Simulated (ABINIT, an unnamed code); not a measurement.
An input for ABINIT 10.8.3.22 (patched build) (BeSe (F-43m)):

```
acell 3*1.0 Angstrom
rprim 
  0.000000000000 2.535000000000 2.535000000000
  2.535000000000 -0.000000000000 2.535000000000
  2.535000000000 2.535000000000 -0.000000000000
ntypat 2
znucl 4 34
natom 2
typat 1 2
xred 
  0.000000000000 0.000000000000 0.000000000000
  0.250000000000 0.250000000000 0.250000000000
pp_dirpath "pseudos"
pseudos "Be.upf, Se.upf"
ecut 39
iscf -2
irdden 1
kptopt 0
nkpt 50
kpt 
  0.00000000 0.00000000 0.00000000
  -0.06250000 -0.06250000 0.00000000
  -0.12500000 -0.12500000 0.00000000
  -0.18750000 -0.18750000 0.00000000
  -0.25000000 -0.25000000 0.00000000
  -0.31250000 -0.31250000 0.00000000
  -0.37500000 -0.37500000 0.00000000
  -0.43750000 -0.43750000 0.00000000
  -0.50000000 -0.50000000 0.00000000
  -0.48437500 -0.48437500 0.03125000
  -0.46875000 -0.46875000 0.06250000
  -0.45312500 -0.45312500 0.09375000
  -0.43750000 -0.43750000 0.12500000
  -0.42187500 -0.42187500 0.15625000
  -0.40625000 -0.40625000 0.18750000
  -0.39062500 -0.39062500 0.21875000
  -0.37500000 -0.37500000 0.25000000
  -0.37500000 0.00000000 0.37500000
  -0.32812500 0.00000000 0.32812500
  -0.28125000 0.00000000 0.28125000
  -0.23437500 0.00000000 0.23437500
  -0.18750000 0.00000000 0.18750000
  -0.14062500 0.00000000 0.14062500
  -0.09375000 0.00000000 0.09375000
  -0.04687500 0.00000000 0.04687500
  0.00000000 0.00000000 0.00000000
  0.00000000 0.00000000 0.06250000
  0.00000000 0.00000000 0.12500000
  0.00000000 0.00000000 0.18750000
  0.00000000 0.00000000 0.25000000
  0.00000000 0.00000000 0.31250000
  0.00000000 0.00000000 0.37500000
  0.00000000 0.00000000 0.43750000
  0.00000000 0.00000000 0.50000000
  -0.06250000 -0.03125000 0.46875000
  -0.12500000 -0.06250000 0.43750000
  -0.18750000 -0.09375000 0.40625000
  -0.25000000 -0.12500000 0.37500000
  -0.31250000 -0.15625000 0.34375000
  -0.37500000 -0.18750000 0.31250000
  -0.43750000 -0.21875000 0.28125000
  -0.50000000 -0.25000000 0.25000000
  -0.50000000 -0.28125000 0.21875000
  -0.50000000 -0.31250000 0.18750000
  -0.50000000 -0.34375000 0.15625000
  -0.50000000 -0.37500000 0.12500000
  -0.50000000 -0.40625000 0.09375000
  -0.50000000 -0.43750000 0.06250000
  -0.50000000 -0.46875000 0.03125000
  -0.50000000 -0.50000000 0.00000000
istwfk *1
nband 17
nbdbuf 2
tolwfr 1e-08
nstep 40
prtwf 0
prtvol 0
indata_prefix "in"
outdata_prefix "out"
tmpdata_prefix "tmp"
```

The database entry behind the starting cell differs from later determinations by our own check (about 1.3 % short), so it need not match the best structure at ambient conditions.

```sh
abinit run.abi > log
```

**Question.** How long will it take on 1 MPI rank of Intel Xeon Platinum 8375C at 2.90GHz (Ice Lake), shared host, and how much memory?

It took 25 s; on shared hardware allow 13 s to 51 s. Peak host memory was 0.09 GiB.

[Paths, hosts, dates, memory and timing lines, banners, echoed tables and standing remarks are left out of the program output.]

[Logs are printed without paths, hosts, clocks, repeated set-up lines and the standing remarks that a program may print on its own settings, such as how far it seeks lower states.]

[Runs of the session that timed out or met a known fault of the program may be left out.]

[Hosts, paths, dates, database ids (printed as entryN), source tags and the programs' standing remarks are cut or masked in the printed files.]

[G0W0 gaps are taken among the corrected bands and points alone; a level outside them can change the order at an edge.]

[Where the unnamed code stands beside ABINIT at settings called matched, ABINIT's density can come from a denser mesh and the files from another edition; pairs whose starting gaps differed by over 0.03 eV were left out, so agreement reads better than it is.]
